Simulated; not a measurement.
Records of electronic-structure calculations.

Lattice dynamics of NaCl (Fm-3m). Symmetry: Fm-3m, No. 225, cubic system. The conventional cell has a = 5.602 Å, b = 5.602 Å, c = 5.602 Å, α = 90.00°, β = 90.00°, γ = 90.00°. Nearest to Na lie 6 Cl at 2.80 Å. Nearest to Cl lie 6 Na at 2.80 Å. Farther neighbours and most contacts between anions are not listed. The calculation used DFT PBEsol, scalar-relativistic, plane waves, PAW, with cutoff 420 eV, 8×8×8 k-mesh, 4×4×4 q-mesh, fixed occupations in one of its runs. The space group (within 0.01 Å) is Fm-3m and the volume per atom is 22.0 Å³. The gap on the k-mesh is 5.01 eV. The highest optical mode at the zone centre (no LO-TO term) is 166 cm⁻¹, the top of the zone-centre spectrum with the field is 255 cm⁻¹ and the lowest optical zone-centre mode is 166 cm⁻¹. The mean high-frequency dielectric constant is 2.57. The mean static dielectric constant is 6.02 and the largest Born charge (third of the trace) is 1.09 e. The lowest mode on the q mesh (acoustic modes at Γ apart) is 60.0 cm⁻¹, the highest frequency on the path or at a solved wavevector is 255 cm⁻¹ and the zero-point energy per atom is 26.5 meV. The heat capacity at 300 K is 23.9 J/(mol atoms K). The vibrational entropy at 300 K is 36.3 J/(mol atoms K) and the Debye temperature (second moment) is 276 K. The imaginary modes on the 4×4×4 q mesh are none. It took 3 runs, 80 s in all on 4 threads of Arm Neoverse V1, shared host (the runs of this entry). The structure is a minimum as far as tested: no mode is imaginary at the 8 irreducible wavevectors of the 4×4×4 mesh, and the softest away from the acoustic zeros lies at 60 cm⁻¹. Without the field, the optical modes at Γ form one degenerate level at 166 cm⁻¹. The database entry behind the starting cell differs from later determinations by our own check (an axis about 0.4 % short against later determinations). With the macroscopic field of the longitudinal modes the top of the zone-centre spectrum lies at 255 cm⁻¹, against 166 cm⁻¹ without it. These are harmonic frequencies at zero temperature: anharmonic shifts, linewidths and thermal expansion are left out.

```xyz
2
Lattice="0.0000 2.8010 2.8010 2.8010 0.0000 2.8010 2.8010 2.8010 0.0000" Properties=species:S:1:pos:R:3 pbc="T T T"
Na    0.0000    0.0000    0.0000
Cl    2.8010    2.8010    2.8010
```

[Logs are printed without paths, hosts, clocks, repeated set-up lines and the standing remarks that a program may print on its own settings, such as how far it seeks lower states.]

[Hosts, paths, dates, database ids (printed as entryN), source tags and the programs' standing remarks are cut or masked in the printed files.]
